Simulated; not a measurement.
**The (100) face of rock-salt MgO (16-atom slab): surface electronic structure**

How far below the vacuum do the levels of the (100) face of rock-salt MgO (16-atom slab) lie, and where along the normal do they sit?

Main program and level: unnamed code; DFT, PBEsol, plane-wave PAW, scalar-relativistic; PAW set soft_1.

## (1) Starting point

The cell holds 16 atoms: 8 Mg and 8 O. Its edges and angles: a = 2.982 Å, b = 4.217 Å, c = 30.759 Å, α = 90.0°, β = 90.0°, γ = 135.0°. It derives from MgO. How the cell was made: stoichiometric; both faces alike; atoms in the cell: 16. Regions: L1, 2 atoms (1 O and 1 Mg); L2, 2 atoms (1 O and 1 Mg); L3, 2 atoms (1 O and 1 Mg); mid, 4 atoms (2 Mg and 2 O); rest, 6 atoms (3 Mg and 3 O). Vacuum lies along c.

## (2) Relaxation

The cut or typed positions aren't at rest, and spectra shift with geometry, so the relaxation comes first. 4 atoms are held to stand for the bulk.

The input, input.yaml:

```yaml
crystal:
  lattice:
    - [2.9818692963, 0.0, 0.0]
    - [-2.9818692963, 2.9818692963, 0.0]
    - [0.0, 0.0, 30.7595]
  atoms:
    - { symbol: Mg, position: [1.0, 1.0, 0.739917749] }
    - { symbol: O, position: [1.0, 0.5, 0.739917749] }
    - { symbol: Mg, position: [1.0, 0.5, 0.671369821] }
    - { symbol: O, position: [1.0, 1.0, 0.671369821] }
    - { symbol: Mg, position: [1.0, 1.0, 0.602821892] }
    - { symbol: O, position: [1.0, 0.5, 0.602821892] }
    - { symbol: Mg, position: [1.0, 0.5, 0.534273964] }
    - { symbol: O, position: [1.0, 1.0, 0.534273964] }
    - { symbol: Mg, position: [1.0, 1.0, 0.465726036] }
    - { symbol: O, position: [1.0, 0.5, 0.465726036] }
    - { symbol: Mg, position: [1.0, 0.5, 0.397178108] }
    - { symbol: O, position: [1.0, 1.0, 0.397178108] }
    - { symbol: Mg, position: [1.0, 1.0, 0.328630179] }
    - { symbol: O, position: [1.0, 0.5, 0.328630179] }
    - { symbol: Mg, position: [1.0, 0.5, 0.260082251] }
    - { symbol: O, position: [1.0, 1.0, 0.260082251] }
kpoints:
  mp_grid: { grid: [10, 10, 1] }
scf:
  occupations: { method: fermi_dirac, width: 0.02 }
  n_extra_bands: 13
hamiltonian:
  xc: pbesol
  pseudopotentials: { kind: paw, paw: { folder: soft_1 }, xc_functional: pbe }
output:
  forces: true
  write_potential: true
  volumetric_format: []
relax:
  f_tol: 0.03
  max_steps: 45
  constraints: [{ sites: [6, 7, 8, 9] }]
```

The run is started by

```sh
> dft run input.yaml --threads 4 --pin off --max-ram 11264MiB --backend cpu --events-out ev --progress --plain --runs-dir out
```

Numbers of over 12 decimals in the logs are rounded to 6 here.

The program printed:

```text
scf.n_extra_bands = 13 over 64 filled bands (N_el = 128.0): the run solves 77 bands
Engine: dft, aarch64-unknown-linux-gnu
Pseudopotentials: kind: paw
Pseudopotential: Mg, paw, valence charge 10, recommended cutoff 420 eV (normal), soft_1/Mg.paw
Pseudopotential: O, paw, valence charge 6, recommended cutoff 420 eV (normal), soft_1/O.paw
Functional definition: PBEsol
  exchange = pbesol_x
  correlation = pbesol_c
Crystal: 16 atoms, lattice volume = 273.499 Å³
Basis set: ecut = 420 eV, 5155 PW (Γ), exchange–correlation on 40×60×432 points (8 copies of the dense FFT grid, shifted against one another)
Bands: 77, of which v1, the nominal top of the filled ones, is band 64 counted from 1 (63 counted from 0)
Symmetry: 16 space group operations
Space group: P4/nmm (ITA 129), of the structure as read, at distance tolerance 6.5e-5 Å
k-points: 21 of 100
Non-local potential: Mg, projectors of the file, l = 0: 3, l = 1: 2, l = 2: 1
Non-local potential: O, projectors of the file, l = 0: 2, l = 1: 2, l = 2: 1
PAW form: soft (Blöchl's): semilocal exchange-correlation on the pseudo side does not see the compensation charge
PAW frozen core: Mg, regenerated for the run's functional, and the local potential with it (the file was generated under x = pbe(κ = 0.804, μ = 0.219515), c = pbe(β = 0.066725))
PAW frozen core: O, regenerated for the run's functional, and the local potential with it (the file was generated under x = pbe(κ = 0.804, μ = 0.219515), c = pbe(β = 0.066725))
PAW one-centre angular grid: Mg, 110 points (default); XC on 64 Gauss nodes
PAW one-centre angular grid: O, 110 points (default); XC on 64 Gauss nodes
Initial density: superposition of atomic densities (neutral atoms: chi_scale 0, normalization atom)
Initial wavefunctions: pseudopotential atomic-orbital guess
Functional: x = pbesol(κ = 0.804, μ = 0.123457), c = pbesol(β = 0.046)
SCF iter   1: F=—  HF=-19818.321559 eV  |F-HF|=—  |Δ(HF+E_count)|=         —  Δρ=1.17e-1  dr2=4.18e1  ethr=3.10e-3  ⟨swp⟩=12.1  Hψ=8392  notcnv=0  defer=8
preconditioner: auto → Resta (q_TF=auto, 2.404 Å⁻¹)  ε∞=2.2  [insulator: Δε(μ)=6.270 eV  Ē_g=16.387 eV  σ=0.020 eV  W_gap=1.00  n_scr=66 (ndim 8)  ℏωp=18.0 eV  f_vac=0.409  D(μ)=0.00/eV (n_scr^D=0)  ε∞_Penn≈2.2  vacuum switching on, ρ_ref=1.9e-2 e/Å³]
SCF iter   2: F=—  HF=-19806.581375 eV  |F-HF|=—  |Δ(HF+E_count)|=    1.17e1  Δρ=4.89e-2  dr2=2.72e0  ethr=3.10e-3  ⟨swp⟩=4.1  Hψ=3362  notcnv=0  defer=122
SCF iter   3: F=—  HF=-19805.983746 eV  |F-HF|=—  |Δ(HF+E_count)|=   5.98e-1  Δρ=1.96e-2  dr2=7.24e-1  ethr=2.12e-3  ⟨swp⟩=3.8  Hψ=2656  notcnv=0  defer=113
SCF iter   4: F=—  HF=-19805.862459 eV  |F-HF|=—  |Δ(HF+E_count)|=   1.21e-1  Δρ=7.12e-3  dr2=1.09e-1  ethr=5.66e-4  ⟨swp⟩=5.0  Hψ=2810  notcnv=0  defer=112
SCF iter   5: F=—  HF=-19805.840873 eV  |F-HF|=—  |Δ(HF+E_count)|=   2.16e-2  Δρ=1.28e-3  dr2=2.33e-3  ethr=8.48e-5  ⟨swp⟩=5.2  Hψ=2733  notcnv=0  defer=115
SCF iter   6: F=—  HF=-19805.842270 eV  |F-HF|=—  |Δ(HF+E_count)|=   1.40e-3  Δρ=4.51e-4  dr2=4.80e-4  ethr=1.82e-6  ⟨swp⟩=4.2  Hψ=3118  notcnv=0  defer=119
SCF iter   7: F=—  HF=-19805.842282 eV  |F-HF|=—  |Δ(HF+E_count)|=   1.26e-5  Δρ=1.88e-4  dr2=7.52e-5  ethr=3.75e-7  ⟨swp⟩=2.1  Hψ=2199  notcnv=0  defer=118
SCF iter   8: F=-19805.842288 eV  HF=-19805.842288 eV  |F-HF|=2.41e-7  |Δ(HF+E_count)|=   5.86e-6  Δρ=5.97e-5  dr2=5.53e-6  ethr=1.76e-8  ⟨swp⟩=12.8  Hψ=15126  notcnv=0
SCF 1 converged in 8 iterations: F = -19805.842288 eV  dr2 = 5.53e-6
  greatest PAW one-centre occupation: 1.000 electrons in one spin orbital (limit 2), on the Mg atom at site 12 (counted from 0), in its partial waves of l = 0
relax step   1: F+E_penalty+E_count = -19805.84228830 eV  Δ(F+E_penalty+E_count) = +0.000e0 eV  max|allowed force component| = 4.361e-1 eV/Å  Δτ_max = 0.0000 Å  (8 SCF iters, dr2 threshold 2.25e-5 eV, accepted)
Initial density: handed on by an earlier stage of this run
Initial wavefunctions: those handed on with the density
iter 1 solved again at ethr=1.19e-5 eV; its pass at ethr=3.10e-3 eV (dr2=1.52e-2 eV) is discarded
SCF iter   1: F=—  HF=-19805.867003 eV  |F-HF|=—  |Δ(HF+E_count)|=         —  Δρ=1.08e-3  dr2=1.64e-2  ethr=1.19e-5  ⟨swp⟩=2.8  Hψ=5240  notcnv=0  defer=122
preconditioner: auto → Resta (q_TF=auto, 2.404 Å⁻¹)  ε∞=2.7  [insulator: Δε(μ)=3.510 eV  Ē_g=13.786 eV  σ=0.020 eV  W_gap=1.00  n_scr=66 (ndim 8)  ℏωp=18.0 eV  f_vac=0.431  D(μ)=0.00/eV (n_scr^D=0)  ε∞_Penn≈2.7  vacuum switching on, ρ_ref=1.4e-2 e/Å³]
SCF iter   2: F=—  HF=-19805.862507 eV  |F-HF|=—  |Δ(HF+E_count)|=   4.50e-3  Δρ=4.71e-4  dr2=2.48e-3  ethr=1.19e-5  ⟨swp⟩=4.4  Hψ=2253  notcnv=0  defer=122
SCF iter   3: F=—  HF=-19805.861644 eV  |F-HF|=—  |Δ(HF+E_count)|=   8.63e-4  Δρ=1.79e-4  dr2=8.46e-5  ethr=1.94e-6  ⟨swp⟩=2.9  Hψ=2265  notcnv=0  defer=123
SCF iter   4: F=—  HF=-19805.861644 eV  |F-HF|=—  |Δ(HF+E_count)|=   6.28e-7  Δρ=9.27e-5  dr2=1.90e-5  ethr=9.29e-9  ⟨swp⟩=13.0  Hψ=15694  notcnv=0
SCF iter   5: F=-19805.861650 eV  HF=-19805.861649 eV  |F-HF|=6.44e-7  |Δ(HF+E_count)|=   4.86e-6  Δρ=2.41e-5  dr2=1.62e-6  ethr=9.29e-9  ⟨swp⟩=12.0  Hψ=14678  notcnv=0
SCF 2 converged in 5 iterations: F = -19805.861650 eV  dr2 = 1.62e-6
  greatest PAW one-centre occupation: 1.000 electrons in one spin orbital (limit 2), on the Mg atom at site 10 (counted from 0), in its partial waves of l = 0
relax step   2: F+E_penalty+E_count = -19805.86164987 eV  Δ(F+E_penalty+E_count) = -1.936e-2 eV  max|allowed force component| = 9.251e-2 eV/Å  Δτ_max = 0.0215 Å  (5 SCF iters, dr2 threshold 1.19e-5 eV, accepted)
SCF iter   1: F=—  HF=-19805.863083 eV  |F-HF|=—  |Δ(HF+E_count)|=         —  Δρ=2.16e-4  dr2=1.01e-3  ethr=4.43e-6  ⟨swp⟩=4.4  Hψ=2943  notcnv=0  defer=107
preconditioner: auto → Resta (q_TF=auto, 2.404 Å⁻¹)  ε∞=2.7  [insulator: Δε(μ)=3.690 eV  Ē_g=13.877 eV  σ=0.020 eV  W_gap=1.00  n_scr=66 (ndim 8)  ℏωp=18.0 eV  f_vac=0.431  D(μ)=0.00/eV (n_scr^D=0)  ε∞_Penn≈2.7  vacuum switching on, ρ_ref=1.4e-2 e/Å³]
SCF iter   2: F=—  HF=-19805.862818 eV  |F-HF|=—  |Δ(HF+E_count)|=   2.65e-4  Δρ=1.19e-4  dr2=1.50e-4  ethr=7.92e-7  ⟨swp⟩=2.4  Hψ=2260  notcnv=0  defer=105
SCF iter   3: F=—  HF=-19805.862770 eV  |F-HF|=—  |Δ(HF+E_count)|=   4.87e-5  Δρ=6.88e-5  dr2=1.19e-5  ethr=1.18e-7  ⟨swp⟩=2.2  Hψ=2044  notcnv=0  defer=105
SCF iter   4: F=—  HF=-19805.862627 eV  |F-HF|=—  |Δ(HF+E_count)|=   1.43e-4  Δρ=3.35e-5  dr2=2.19e-6  ethr=9.27e-9  ⟨swp⟩=2.8  Hψ=2796  notcnv=0  defer=104
SCF iter   5: F=—  HF=-19805.862627 eV  |F-HF|=—  |Δ(HF+E_count)|=   3.43e-7  Δρ=8.82e-6  dr2=1.77e-7  ethr=1.71e-9  ⟨swp⟩=2.3  Hψ=2067  notcnv=0  defer=104
SCF iter   6: F=-19805.862627 eV  HF=-19805.862627 eV  |F-HF|=5.78e-9  |Δ(HF+E_count)|=   8.29e-8  Δρ=3.18e-6  dr2=2.76e-8  ethr=7.81e-11  ⟨swp⟩=10.7  Hψ=11121  notcnv=0
SCF 3 converged in 6 iterations: F = -19805.862627 eV  dr2 = 2.76e-8
relax step   3: F+E_penalty+E_count = -19805.86262737 eV  Δ(F+E_penalty+E_count) = -9.775e-4 eV  max|allowed force component| = 1.827e-2 eV/Å  Δτ_max = 0.0037 Å  (6 SCF iters, accepted)
NSCF: frozen V_eff on 21 k-points
the band table was solved once a step of the walk had ended and its energy, with any forces and stress, was formed, with the checks that follow a solve (9415 applications of the Hamiltonian). They found nothing against the state; the energy, forces and stress were not computed again (output.eigenvalues in the input reference)
WARN: The output density's exchange-correlation potential varies sharply where the density is thin. Do not read a vacuum level from v_tot or v_xc, or from such a field of the output density. On a cell that repeats whose density bears no net charge and no dipole along the vacuum's axis use v_es (v_loc + v_h of the components); under efield.dipole_correction with no amplitude use v_es + v_field, which holds any externa [...]
SCF converged after 6 iterations
Free energy (F): -19805.862627 eV
Harris-Foulkes:  -19805.862627 eV  (|F-HF|=5.78e-9)
Internal energy: -19805.862627 eV  (E = F + TS)
E sigma→0 (E₀):  -19805.862627 eV
Fermi energy:    3.839372 eV
--- Per-component energies (eV) ---
  E_band       = -3108.991391
  E_kinetic    = 1935.810583
  E_local      = -190683.425077  (includes V_loc(G=0)·N_el)
  E_nonlocal   = 1981.027888
  E_hartree    = 92677.380697
  E_xc         = -792.473710
  E_vxc        = -1020.606310  (∫ρ·V_xc dr)
  E_paw        = -3570.408257  (= ΣΔE_a)
  E_vpaw       = -676.582999  (= ΣTr[D̂ρ^β])
  E_aug_tail   = 0.005713  (compensation charges beyond the density's cutoff)
  E_ewald      = 78645.466333
  E_core_change = 0.753202  (= ΣΔE_core)
  E_smearing   = -0.000000  (= −TS)
  E_closure    = -0.000000  (closes the sum)
  Σ components = -19805.862627   (vs F -19805.862627, Δ=0.00e0)
--- Forces (eV/Å), atoms counted from 1 ---
  atom   1  Mg    -0.00000000     0.00000000    -0.00921421
  atom   2  O      0.00000000     0.00000000     0.00266187
  atom   3  Mg     0.00000000     0.00000000    -0.01635060
  atom   4  O     -0.00000000     0.00000000     0.01826811
  atom   5  Mg    -0.00000000     0.00000000    -0.00105224
  atom   6  O     -0.00000000     0.00000000     0.00069220
  atom   7  Mg    -0.00000000     0.00000000    -0.00028323
  atom   8  O     -0.00000000     0.00000000    -0.00766318
  atom   9  Mg    -0.00000000     0.00000000     0.00028323
  atom  10  O     -0.00000000     0.00000000     0.00766318
  atom  11  Mg    -0.00000000    -0.00000000     0.00105224
  atom  12  O     -0.00000000     0.00000000    -0.00069220
  atom  13  Mg     0.00000000     0.00000000     0.01635060
  atom  14  O     -0.00000000    -0.00000000    -0.01826811
  atom  15  Mg    -0.00000000    -0.00000000     0.00921421
  atom  16  O      0.00000000     0.00000000    -0.00266187
  max |Σ_I F_I| component: 4.34e-19 eV/Å
--- Band table (eV; the first three rows and the last of 21) ---
  k-point 0: bands = [... 60 lower, 1.8895, 1.8895, 1.9605, 1.9605, 5.6957, 5.7370, 6.9620, 7.3840, ... 9 higher]
  k-point 1: bands = [... 60 lower, 1.7796, 1.8735, 1.8906, 1.9357, 5.9588, 5.9774, 7.2790, 7.5876, ... 9 higher]
  k-point 2: bands = [... 60 lower, 1.7019, 1.7144, 1.8277, 1.8652, 6.5309, 6.5372, 7.9809, 8.2321, ... 9 higher]
  k-point 20: bands = [... 60 lower, 0.5432, 0.5432, 1.3729, 1.3729, 10.5188, 10.5188, 11.0833, 11.0833, ... 9 higher]
--- Relaxed structure (3 steps of the walk, 3 accepted, 0 SCFs on fresh bases) ---
  F+E_penalty+E_count = -19805.86262737 eV   max|allowed force component| = 1.827e-2 eV/Å
  atoms:
    - { symbol: Mg, position: [1.000000, 1.000000, 0.739098] }
    - { symbol: O, position: [1.000000, 0.500000, 0.740619] }
    - { symbol: Mg, position: [1.000000, 0.500000, 0.671470] }
    - { symbol: O, position: [1.000000, 1.000000, 0.671163] }
    - { symbol: Mg, position: [1.000000, 1.000000, 0.602764] }
    - { symbol: O, position: [1.000000, 0.500000, 0.602811] }
    - { symbol: Mg, position: [1.000000, 0.500000, 0.534274] }
    - { symbol: O, position: [1.000000, 1.000000, 0.534274] }
    - { symbol: Mg, position: [1.000000, 1.000000, 0.465726] }
    - { symbol: O, position: [1.000000, 0.500000, 0.465726] }
    - { symbol: Mg, position: [1.000000, 0.500000, 0.397236] }
    - { symbol: O, position: [1.000000, 1.000000, 0.397189] }
    - { symbol: Mg, position: [1.000000, 1.000000, 0.328530] }
    - { symbol: O, position: [1.000000, 0.500000, 0.328837] }
    - { symbol: Mg, position: [1.000000, 0.500000, 0.260902] }
    - { symbol: O, position: [1.000000, 1.000000, 0.259381] }
```

Elapsed: 26 s, on 4 threads of Arm Neoverse V1, shared host; peak memory 0.89 GiB; 98 s of CPU time.

The steps of the relaxation:

```csv
step,energy less that of the first step (eV),largest force component (eV/Å)
1,0.0000,0.4361
2,-0.0194,0.0925
3,-0.0203,0.0183
```

Forces are held to the 16 operations that the run works with; a distortion that breaks them can't arise in this run.

The atoms that moved most (Å):

```csv
atom,dx,dy,dz,length
Mg15,0.000,0.000,0.025,0.025
Mg1,0.000,0.000,-0.025,0.025
O2,0.000,0.000,0.022,0.022
O16,0.000,0.000,-0.022,0.022
O14,0.000,0.000,0.006,0.006
O4,0.000,0.000,-0.006,0.006
```

Final coordinates:

```cif
data_structure
_symmetry_space_group_name_H-M 'P 1'
_symmetry_Int_Tables_number 1
_cell_length_a 2.9819
_cell_length_b 4.2170
_cell_length_c 30.7595
_cell_angle_alpha 90.000
_cell_angle_beta 90.000
_cell_angle_gamma 135.000
_cell_volume 273.50
loop_
_atom_site_label
_atom_site_type_symbol
_atom_site_fract_x
_atom_site_fract_y
_atom_site_fract_z
_atom_site_occupancy
Mg1 Mg 0.00000 0.00000 0.73910 1
O2 O 0.00000 0.50000 0.74062 1
Mg3 Mg 0.00000 0.50000 0.67147 1
O4 O 0.00000 0.00000 0.67116 1
Mg5 Mg 0.00000 0.00000 0.60276 1
O6 O 0.00000 0.50000 0.60281 1
Mg7 Mg 0.00000 0.50000 0.53427 1
O8 O 0.00000 0.00000 0.53427 1
Mg9 Mg 0.00000 0.00000 0.46573 1
O10 O 0.00000 0.50000 0.46573 1
Mg11 Mg 0.00000 0.50000 0.39724 1
O12 O 0.00000 0.00000 0.39719 1
Mg13 Mg 0.00000 0.00000 0.32853 1
O14 O 0.00000 0.50000 0.32884 1
Mg15 Mg 0.00000 0.50000 0.26090 1
O16 O 0.00000 0.00000 0.25938 1
```

This step gave:

```yaml
free_energy: -19805.8626 eV
fermi_energy: 3.839 eV
symmetry_operations: 16
gap_on_the_k_mesh: 3.735 eV
ionisation_potential_upper_face: 5.249 eV
upper_vacuum_level_less_the_lowest_empty_level_kohn_sham_affinity: 1.514 eV
ionisation_potential_lower_face: 5.249 eV
```

The relaxation ends 1.3 meV an atom lower, with a largest force component of 0.018 eV/Å on the free atoms.

## (3) Bands by layer

The main run: bands along the zone's path, each state's share in the top and middle regions, the DOS and the planar potential.

The input, input.yaml:

```yaml
crystal:
  lattice:
    - [2.9818692963, 0.0, 0.0]
    - [-2.9818692963, 2.9818692963, 0.0]
    - [0.0, 0.0, 30.7595]
  atoms:
    - { symbol: Mg, position: [1.0, 1.0, 0.7390977449] }
    - { symbol: O, position: [1.0, 0.5, 0.740618826] }
    - { symbol: Mg, position: [1.0, 0.5, 0.671470083] }
    - { symbol: O, position: [1.0, 1.0, 0.6711627189] }
    - { symbol: Mg, position: [1.0, 1.0, 0.6027638898] }
    - { symbol: O, position: [1.0, 0.5, 0.6028113732] }
    - { symbol: Mg, position: [1.0, 0.5, 0.534273964] }
    - { symbol: O, position: [1.0, 1.0, 0.534273964] }
    - { symbol: Mg, position: [1.0, 1.0, 0.465726036] }
    - { symbol: O, position: [1.0, 0.5, 0.465726036] }
    - { symbol: Mg, position: [1.0, 0.5, 0.3972361102] }
    - { symbol: O, position: [1.0, 1.0, 0.3971886268] }
    - { symbol: Mg, position: [1.0, 1.0, 0.328529917] }
    - { symbol: O, position: [1.0, 0.5, 0.3288372811] }
    - { symbol: Mg, position: [1.0, 0.5, 0.2609022551] }
    - { symbol: O, position: [1.0, 1.0, 0.259381174] }
kpoints:
  mp_grid: { grid: [12, 12, 1] }
scf:
  occupations: { method: fermi_dirac, width: 0.02 }
  n_extra_bands: 13
hamiltonian:
  xc: pbesol
  pseudopotentials: { kind: paw, paw: { folder: soft_1 }, xc_functional: pbe }
output:
  forces: true
  write_potential: true
  volumetric_format: []
  dos:
    projected: true
    de: 0.05
    e_range: [-30, 12]
    method: { smearing: { sigma: 0.12, scheme: gaussian } }
  eigenstates:
    kpoints:
      - [0.5, 0.0, 0.0]
      - [0.45, 0.0, 0.0]
      - [0.4, 0.0, 0.0]
      - [0.35, 0.0, 0.0]
      - [0.3, 0.0, 0.0]
      - [0.25, 0.0, 0.0]
      # [... 22 more points ...]
      - [0.07142857, 0.07142857, 0.0]
      - [0.03571429, 0.03571429, 0.0]
    e_range: [-8.0, 6.0]
    unfold:
      supercell_matrix: [[1, 0, 0], [0, 1, 0], [0, 0, 1]]
      layers:
        axis: 3
        edges: [0.130663, 0.363036, 0.396521, 0.603479, 0.63714, 0.870659]
```

The program printed:

```text
[...]
Crystal: 16 atoms, lattice volume = 273.499 Å³
Basis set: ecut = 420 eV, 5155 PW (Γ), exchange–correlation on 40×60×432 points (8 copies of the dense FFT grid, shifted against one another)
Bands: 77, of which v1, the nominal top of the filled ones, is band 64 counted from 1 (63 counted from 0)
Symmetry: 16 space group operations
[...]
k-points: 28 of 144
[...]
SCF iter   1: F=—  HF=-19818.172818 eV  |F-HF|=—  |Δ(HF+E_count)|=         —  Δρ=1.17e-1  dr2=4.13e1  ethr=3.10e-3  ⟨swp⟩=11.4  Hψ=11191  notcnv=0  defer=7
[...]
SCF iter  11: F=-19805.862432 eV  HF=-19805.862432 eV  |F-HF|=2.85e-9  |Δ(HF+E_count)|=   1.40e-8  Δρ=1.21e-6  dr2=2.72e-9  ethr=7.81e-11  ⟨swp⟩=12.2  Hψ=15040  notcnv=0
SCF 1 converged in 11 iterations: F = -19805.862432 eV  dr2 = 2.72e-9
[...]
NSCF: frozen V_eff on 30 k-points
[...]
SCF converged after 11 iterations
Free energy (F): -19805.862432 eV
[...]
Internal energy: -19805.862432 eV  (E = F + TS)
E sigma→0 (E₀):  -19805.862432 eV
Fermi energy:    3.841595 eV
[...]
--- Forces (eV/Å), atoms counted from 1 ---
  atom   1  Mg     0.00000000     0.00000000    -0.00929373
  atom   2  O      0.00000000     0.00000000     0.00265962
  atom   3  Mg     0.00000000     0.00000000    -0.01638494
  atom   4  O      0.00000000     0.00000000     0.01831482
  atom   5  Mg     0.00000000    -0.00000000    -0.00108200
  atom   6  O      0.00000000     0.00000000     0.00072316
  atom   7  Mg     0.00000000     0.00000000    -0.00029558
  atom   8  O      0.00000000     0.00000000    -0.00763866
  atom   9  Mg     0.00000000     0.00000000     0.00029558
  atom  10  O      0.00000000     0.00000000     0.00763866
  atom  11  Mg     0.00000000    -0.00000000     0.00108200
  atom  12  O      0.00000000     0.00000000    -0.00072316
  atom  13  Mg     0.00000000     0.00000000     0.01638494
  atom  14  O      0.00000000     0.00000000    -0.01831482
  atom  15  Mg     0.00000000     0.00000000     0.00929373
  atom  16  O      0.00000000     0.00000000    -0.00265962
  max |Σ_I F_I| component: 8.67e-19 eV/Å
--- Band table (eV; the first three rows and the last of 28) ---
  k-point 0: bands = [... 60 lower, 1.8893, 1.8893, 1.9603, 1.9603, 5.6955, 5.7368, 6.9619, 7.3841, ... 9 higher]
  k-point 1: bands = [... 60 lower, 1.7805, 1.8782, 1.9031, 1.9431, 5.8852, 5.9085, 7.1871, 7.5251, ... 9 higher]
  k-point 2: bands = [... 60 lower, 1.7513, 1.7834, 1.8456, 1.8928, 6.3193, 6.3271, 7.7311, 7.9653, ... 9 higher]
  k-point 27: bands = [... 60 lower, 0.5431, 0.5431, 1.3727, 1.3727, 10.5185, 10.5185, 11.0832, 11.0832, ... 9 higher]
```

Run time: 31 s. Hardware: 4 threads; peak memory 1 GiB.

In the SCF lines HF is the Harris–Foulkes energy and dr2 the Hartree energy of the density residual, in eV; the loop may stop once dr2 is under the threshold and the program's other checks hold. Hψ counts applications of the Hamiltonian.

Numbers from this step:

- free energy: -19805.8624 eV
- Fermi energy: 3.842 eV
- zero of energy: valence-band maximum
- share of occupied states in no projected shell: 0.018 of the occupied states in the window
- ionisation potential, upper face: 5.250 eV
- ionisation potential, lower face: 5.250 eV

[end of part 1 of 3]

[Logs are printed without paths, hosts, clocks, repeated set-up lines and the standing remarks that a program may print on its own settings, such as how far it seeks lower states.]

[Hosts, paths, dates, database ids (printed as entryN), source tags and the programs' standing remarks are cut or masked in the printed files.]

[Maps of the electrostatic potential energy from the program leave out the sawtooth potential of an applied field or a dipole correction, so their vacuum need not be flat; work functions include it.]
